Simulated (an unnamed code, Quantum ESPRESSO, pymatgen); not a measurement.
# CaIrO3: a ladder of relaxations against experiment, part 2 of 2

The experiment: a structure determination of CaIrO3 (doi:10.1107/S2056989015015649, 2015; from the Crystallography Open Database) gives coordinates of symmetry Cmcm and, in the standard setting, a = 3.1466 Å, b = 9.8690 Å, c = 7.3019 Å, at 298 K. Of 2 other database entries left by a screen for date, conditions and known doubts (one for each paper, copies merged, outliers from papers on other subjects dropped), 2 agree within 0.3 % on the edges; their volumes differ by less than 0.1 %. An edge of 3.1466 Å at 298 K is reported in pmc:4555384. The paper may order the axes otherwise. The database also has entries of this formula in Cmc2_1, which weren't examined. The calculations give a static lattice, without the thermal and zero-point expansion that the measured cell holds, so a cell somewhat smaller than measured can be the better one. How near does each level of theory come, and at what cost?

Plane-wave DFT relaxations.

So far, conv a (Å): step 2 (PBEsol, the base run) 3.17; step 3 (LDA) 3.15.

## Step 4: PBEsol, fixed cell

Level of this step: DFT, PBEsol, plane waves, PAW files of the set soft_1, scalar-relativistic, no spin, ions relaxed in the starting cell, no thermal or zero-point expansion; PAW set soft_1 (unnamed code).

Holding the measured cell shows how hard the functional pushes on it, and relaxing the atoms shows whether the given positions are at rest.

input.yaml

```yaml
crystal:
  lattice:
    - [1.5733, -4.9345, 0.0]
    - [1.5733, 4.9345, 0.0]
    - [0.0, 0.0, 7.3019]
  atoms:
    - { symbol: Ca, position: [0.2498, 0.7502, 0.25] }
    - { symbol: Ca, position: [0.7502, 0.2498, 0.75] }
    - { symbol: Ir, position: [0.0, 0.0, 0.0] }
    - { symbol: Ir, position: [0.0, 0.0, 0.5] }
    - { symbol: O, position: [0.9244, 0.0756, 0.25] }
    - { symbol: O, position: [0.0756, 0.9244, 0.75] }
    - { symbol: O, position: [0.6276, 0.3724, 0.4495] }
    - { symbol: O, position: [0.3724, 0.6276, 0.9495] }
    - { symbol: O, position: [0.3724, 0.6276, 0.5505] }
    - { symbol: O, position: [0.6276, 0.3724, 0.0505] }
kpoints:
  mp_grid: { grid: [9, 9, 4] }
scf:
  occupations: { method: fermi_dirac, width: 0.05 }
hamiltonian:
  xc: pbesol
  pseudopotentials: { kind: paw, paw: { folder: soft_1 }, xc_functional: pbe }
relax:
  f_tol: 0.01
  max_steps: 60
output:
  forces: true
  stress: true
```

Started as:

```console
$ dft run input.yaml --threads 8 --pin off --max-ram 16384MiB --backend cpu --events-out ev --progress --plain --runs-dir out
```

Numbers of over 12 decimals in the logs are rounded to 6 here.

The program printed:

```text
[...]
- { symbol: Ca, position: [0.751443, 0.248557, 0.75] }
    - { symbol: Ir, position: [0, 0, 0] }
    - { symbol: Ir, position: [0, 0, 0.5] }
    - { symbol: O, position: [0.925303, 0.074697, 0.25] }
    - { symbol: O, position: [0.074697, 0.925303, 0.75] }
    - { symbol: O, position: [0.626039, 0.373961, 0.451098] }
    - { symbol: O, position: [0.373961, 0.626039, 0.951098] }
    - { symbol: O, position: [0.373961, 0.626039, 0.548902] }
    - { symbol: O, position: [0.626039, 0.373961, 0.048902] }
[key lines of the parts left out:]
SCF converged after 6 iterations
Free energy (F): -30555.796036 eV
Fermi energy:    12.751574 eV
P = ⅓ Tr σ = -2.9298 GPa (-29.298 kbar)
```

It took 9.4 s on 8 threads of Arm Neoverse V1, shared host; peak memory 0.8 GiB; 71 s of CPU time.

Fixed cell: the pressure is -2.9 GPa, so this level wants a smaller cell; atoms move by 0.019 Å at most.

## Step 5: r2SCAN

The meta-GGA r2SCAN adds the kinetic-energy density and is more flexible than a GGA; it wants a higher cutoff. The cutoff is 500 eV.

input.yaml: that of step 4 with these lines changed.

```diff
@@ -21,4 +21,4 @@
 hamiltonian:
-  xc: pbesol
-  pseudopotentials: { kind: paw, paw: { folder: soft_1 }, xc_functional: pbe }
+  xc: r2scan
+  pseudopotentials: { kind: paw, paw: { folder: soft_1 } }
 relax:
@@ -26,2 +26,3 @@
   max_steps: 60
+  cell: { stress_tol: 0.02 }
 output:
```

The program printed:

```text
[...]
Crystal: 10 atoms, lattice volume = 113.376 Å³
Basis set: ecut = 500 eV, 2895 PW (Γ), exchange–correlation on 160×160×216 points (64 copies of the dense FFT grid, shifted against one another)
Bands: 55, of which v1, the nominal top of the filled ones, is band 45 counted from 1 (44 counted from 0)
Symmetry: 8 space group operations
[...]
k-points: 75 of 324
[...]
- { symbol: Ir, position: [-1.230425000692841e-19, 1.230425000692841e-19, 0.5] }
    - { symbol: O, position: [0.924990, 0.075010, 0.25] }
    - { symbol: O, position: [0.075010, 0.924990, 0.75] }
    - { symbol: O, position: [0.626816, 0.373184, 0.451066] }
    - { symbol: O, position: [0.373184, 0.626816, 0.951066] }
    - { symbol: O, position: [0.373184, 0.626816, 0.548934] }
    - { symbol: O, position: [0.626816, 0.373184, 0.048934] }
[key lines of the parts left out:]
SCF converged after 7 iterations
Free energy (F): -30958.237994 eV
Fermi energy:    12.638927 eV
P = ⅓ Tr σ = -0.0042 GPa (-0.042 kbar)
```

Wall time 44 s (8 threads); peak memory 1.2 GiB; 5.6 min of CPU time.

The PAW files were generated with PBE; the program regenerates their frozen core for this functional.

Conventional cell: a = 3.1745 Å (+0.89 %), b = 9.7659 Å (-1.05 %), c = 7.2662 Å (-0.49 %); volume 11.263 Å³ an atom.

r2SCAN: volume error -0.7 %, against -1.9 % for PBEsol; the edges move by 0.94 % at most.

## Step 6: PBEsol (QE, GBRV)

Another program, Quantum ESPRESSO, with other potentials tests how much of the PBEsol result belongs to the implementation.

pw.in

```
&control
  calculation = 'vc-relax'
  pseudo_dir = './'
  outdir = './tmp'
  disk_io = 'none'
  tstress = .true.
  tprnfor = .true.
  forc_conv_thr = 3.89e-04
  etot_conv_thr = 1.0e-4
  nstep = 60
/
&system
  ibrav = 0
  nat = 10
  ntyp = 3
  ecutwfc = 40
  ecutrho = 240
  occupations = 'smearing'
  smearing = 'fd'
  degauss = 0.00367
/
&electrons
  conv_thr = 5.0e-08
  mixing_beta = 0.4
  electron_maxstep = 120
/
&ions
/
&cell
  press_conv_thr = 0.15
/
ATOMIC_SPECIES
  Ca 40.078 ca_pbesol_v1.uspp.F.UPF
  Ir 192.217 ir_pbesol_v1.2.uspp.F.UPF
  O 15.999 o_pbesol_v1.2.uspp.F.UPF
CELL_PARAMETERS angstrom
  1.57330000 -4.93450000 0.00000000
  1.57330000 4.93450000 0.00000000
  0.00000000 0.00000000 7.30190000
ATOMIC_POSITIONS crystal
  Ca 0.24980000 0.75020000 0.25000000
  Ca 0.75020000 0.24980000 0.75000000
  Ir 0.00000000 0.00000000 0.00000000
  Ir 0.00000000 0.00000000 0.50000000
  O 0.92440000 0.07560000 0.25000000
  O 0.07560000 0.92440000 0.75000000
  O 0.62760000 0.37240000 0.44950000
  O 0.37240000 0.62760000 0.94950000
  O 0.37240000 0.62760000 0.55050000
  O 0.62760000 0.37240000 0.05050000
K_POINTS automatic
  9 9 4 0 0 0
```

Started as:

```console
$ OMP_NUM_THREADS=1 mpirun -n 8 pw.x -nk 8 -in pw.in > pw.x.log
```

The program printed:

```text
Program PWSCF v.7.5 starts

     This program is part of the open-source Quantum ESPRESSO suite
     for quantum simulation of materials; please cite
         "P. Giannozzi et al., J. Phys.:Condens. Matter 21 395502 (2009);
         "P. Giannozzi et al., J. Phys.:Condens. Matter 29 465901 (2017);
         "P. Giannozzi et al., J. Chem. Phys. 152 154105 (2020);
          URL
     in publications or presentations arising from this work. More details at

[...]
0.00000000  -0.00000811   0.00000000            0.00       -1.19        0.00
   0.00000000   0.00000000  -0.00000424            0.00        0.00       -0.62

     Message from routine punch:
     Nothing written, as per user request (disk_io='none')

     [... timings left out ...]
=------------------------------------------------------------------------------=
   JOB DONE.
=------------------------------------------------------------------------------=
[key lines of the parts left out:]
!    total energy              =    -706.79491622 Ry
the Fermi energy is    12.8364 ev
convergence has been achieved in  13 iterations
```

Hardware: 8 MPI ranks.

Conventional cell: a = 3.1722 Å (+0.81 %), b = 9.6796 Å (-1.92 %), c = 7.2519 Å (-0.68 %); volume 11.134 Å³ an atom.

PBEsol (QE, GBRV): volume error -1.8 %, against -1.9 % for PBEsol; the edges move by 0.09 % at most.

## Step 7: r2SCAN+rVV10

Semilocal functionals miss long-range dispersion, so an attractive term is added, which should shrink the cell. rVV10 is a nonlocal functional of the density, not a sum over atom pairs. The cutoff is 500 eV.

input.yaml: that of step 5 with these lines changed.

```diff
@@ -23,2 +23,3 @@
   pseudopotentials: { kind: paw, paw: { folder: soft_1 } }
+  dispersion: rvv10
 relax:
```

Started as:

```console
$ dft run input.yaml --threads 8 --pin off --max-ram 16384MiB --backend cpu --events-out ev --progress --plain --runs-dir out
```

The program printed:

```text
[...]
Crystal: 10 atoms, lattice volume = 113.376 Å³
Basis set: ecut = 500 eV, 2895 PW (Γ), exchange–correlation on 180×180×240 points (64 copies of the dense FFT grid, shifted against one another)
Bands: 55, of which v1, the nominal top of the filled ones, is band 45 counted from 1 (44 counted from 0)
Symmetry: 8 space group operations
[...]
k-points: 75 of 324
[...]
- { symbol: Ir, position: [0, 0, 0] }
    - { symbol: Ir, position: [0, 0, 0.500000] }
    - { symbol: O, position: [0.924919, 0.075081, 0.250000] }
    - { symbol: O, position: [0.075081, 0.924919, 0.750000] }
    - { symbol: O, position: [0.627551, 0.372449, 0.450803] }
    - { symbol: O, position: [0.372449, 0.627551, 0.950803] }
    - { symbol: O, position: [0.372449, 0.627551, 0.549197] }
    - { symbol: O, position: [0.627551, 0.372449, 0.049197] }
[key lines of the parts left out:]
SCF converged after 7 iterations
Free energy (F): -30949.474910 eV
Fermi energy:    12.803358 eV
P = ⅓ Tr σ = 0.0048 GPa (0.048 kbar)
```

The job ended after 57 s (8 threads; peak memory 1.4 GiB; 7.3 min of CPU time).

Conventional cell: a = 3.1656 Å (+0.61 %), b = 9.7134 Å (-1.58 %), c = 7.2491 Å (-0.72 %); volume 11.145 Å³ an atom.

r2SCAN+rVV10: volume error -1.7 %, against -0.7 % for r2SCAN; the edges move by 0.54 % at most.

## Step 8: PBEsol-D3(BJ)

Semilocal functionals miss long-range dispersion, so an attractive term is added, which should shrink the cell.

input.yaml: that of step 7 with these lines changed.

```diff
@@ -21,5 +21,5 @@
 hamiltonian:
-  xc: r2scan
-  pseudopotentials: { kind: paw, paw: { folder: soft_1 } }
-  dispersion: rvv10
+  xc: pbesol
+  pseudopotentials: { kind: paw, paw: { folder: soft_1 }, xc_functional: pbe }
+  dispersion: d3bj
 relax:
```

The program printed:

```text
[...]
Crystal: 10 atoms, lattice volume = 113.376 Å³
Basis set: ecut = 420 eV, 2201 PW (Γ), exchange–correlation on 72×72×100 points (8 copies of the dense FFT grid, shifted against one another)
Bands: 55, of which v1, the nominal top of the filled ones, is band 45 counted from 1 (44 counted from 0)
Symmetry: 8 space group operations
[...]
k-points: 75 of 324
[...]
- { symbol: Ca, position: [0.752673, 0.247327, 0.75] }
    - { symbol: Ir, position: [0, 0, 0] }
    - { symbol: Ir, position: [0, 0, 0.5] }
    - { symbol: O, position: [0.923271, 0.076729, 0.25] }
    - { symbol: O, position: [0.076729, 0.923271, 0.75] }
    - { symbol: O, position: [0.627672, 0.372328, 0.450644] }
    - { symbol: O, position: [0.372328, 0.627672, 0.950644] }
    - { symbol: O, position: [0.372328, 0.627672, 0.549356] }
    - { symbol: O, position: [0.627672, 0.372328, 0.049356] }
[key lines of the parts left out:]
SCF converged after 8 iterations
Free energy (F): -30558.313091 eV
Fermi energy:    13.422832 eV
P = ⅓ Tr σ = -0.0025 GPa (-0.025 kbar)
```

It took 29 s on 8 threads; peak memory 0.82 GiB; 3.7 min of CPU time.

Conventional cell: a = 3.1549 Å (+0.26 %), b = 9.5776 Å (-2.95 %), c = 7.2097 Å (-1.26 %); volume 10.892 Å³ an atom.

PBEsol-D3(BJ): volume error -3.9 %, against -1.9 % for PBEsol; the edges move by 1.01 % at most.

## Step 9: All runs together

```
              run  Δa (%)  Δb (%)  Δc (%)  ΔV (%)  largest atom shift from the start (Å)  wall time
           PBEsol   +0.84   -1.96   -0.78    -1.9                                  0.018       33 s
              LDA   -0.05   -3.25   -1.69    -4.9                                  0.024       28 s
           r2SCAN   +0.89   -1.05   -0.49    -0.7                                  0.016       44 s
PBEsol (QE, GBRV)   +0.81   -1.92   -0.68    -1.8                                  0.019          –
     r2SCAN+rVV10   +0.61   -1.58   -0.72    -1.7                                  0.020       57 s
    PBEsol-D3(BJ)   +0.26   -2.95   -1.26    -3.9                                  0.024       29 s
```

Shifts are changes of fractional coordinates times the final cell. The unnamed code times are on 8 threads of Arm Neoverse V1, shared host.

## Step 10: Summary of results

```json
{
  "measured volume": "11.338 Å³ an atom",
  "range over the levels shown, base settings": "-4.9 to -0.7 %",
  "a, r2SCAN": "3.1745 Å (measured 3.1466 Å)",
  "b, r2SCAN": "9.7659 Å (measured 9.8690 Å)",
  "c, r2SCAN": "7.2662 Å (measured 7.3019 Å)"
}
```

What this shows: Among the levels shown here at base settings, second runs of a level in another program or with other potentials apart, nearest the measured volume is r2SCAN (-0.7 %) and furthest LDA (-4.9 %). Thermal and zero-point motion add to the measured volume, from a few tenths of a percent in stiff or open networks to a few percent in soft salts, soft metals and crystals of the lightest elements, and a static lattice lacks it, so the fair target lies somewhat below the measured value, by an amount that wasn't calculated. The order among levels that lie close together is therefore not settled, and convergence was looked at for the base level at most. PBEsol adds 3.0 points of volume to LDA, and both lie below the measurement. Dispersion changes the volume by -1.0 points in r2SCAN+rVV10 and -2.0 points in PBEsol-D3(BJ). PBEsol (QE, GBRV) lands +0.1 points from the PBEsol run in the unnamed code; its own cutoff and mesh weren't tested. The error isn't isotropic: the best volume hides -1.0 % on b and +0.9 % on a. The runs carry no spin, though the d shell may be open here. All levels shown miss the measured volume to the same side. That can come from the entry (sample, temperature, coordinates) or from the electronic state as well as from the functionals, and the runs don't tell which. The base run ends metallic, which semilocal functionals often give for oxides and halides that have a gap; the true state of CaIrO3 wasn't checked here. No run shown here has spin-orbit coupling, which can matter for elements this heavy. Among the unnamed-code levels shown, wall times run from 28 s (LDA) to 57 s (r2SCAN+rVV10); they depend on the number of relaxation steps and on a shared host as well as on the functional. The series held 15 more runs that this account leaves out, of which 6 used unsound settings on purpose. A further level at base settings is among them, so «nearest», «furthest» and the ranges hold for the levels shown alone.

[Logs are printed without paths, hosts, clocks, repeated set-up lines and the standing remarks that a program may print on its own settings, such as how far it seeks lower states.]

[Hosts, paths, dates, database ids (printed as entryN), source tags and the programs' standing remarks are cut or masked in the printed files.]

[Quantum ESPRESSO's closing line is left out.]
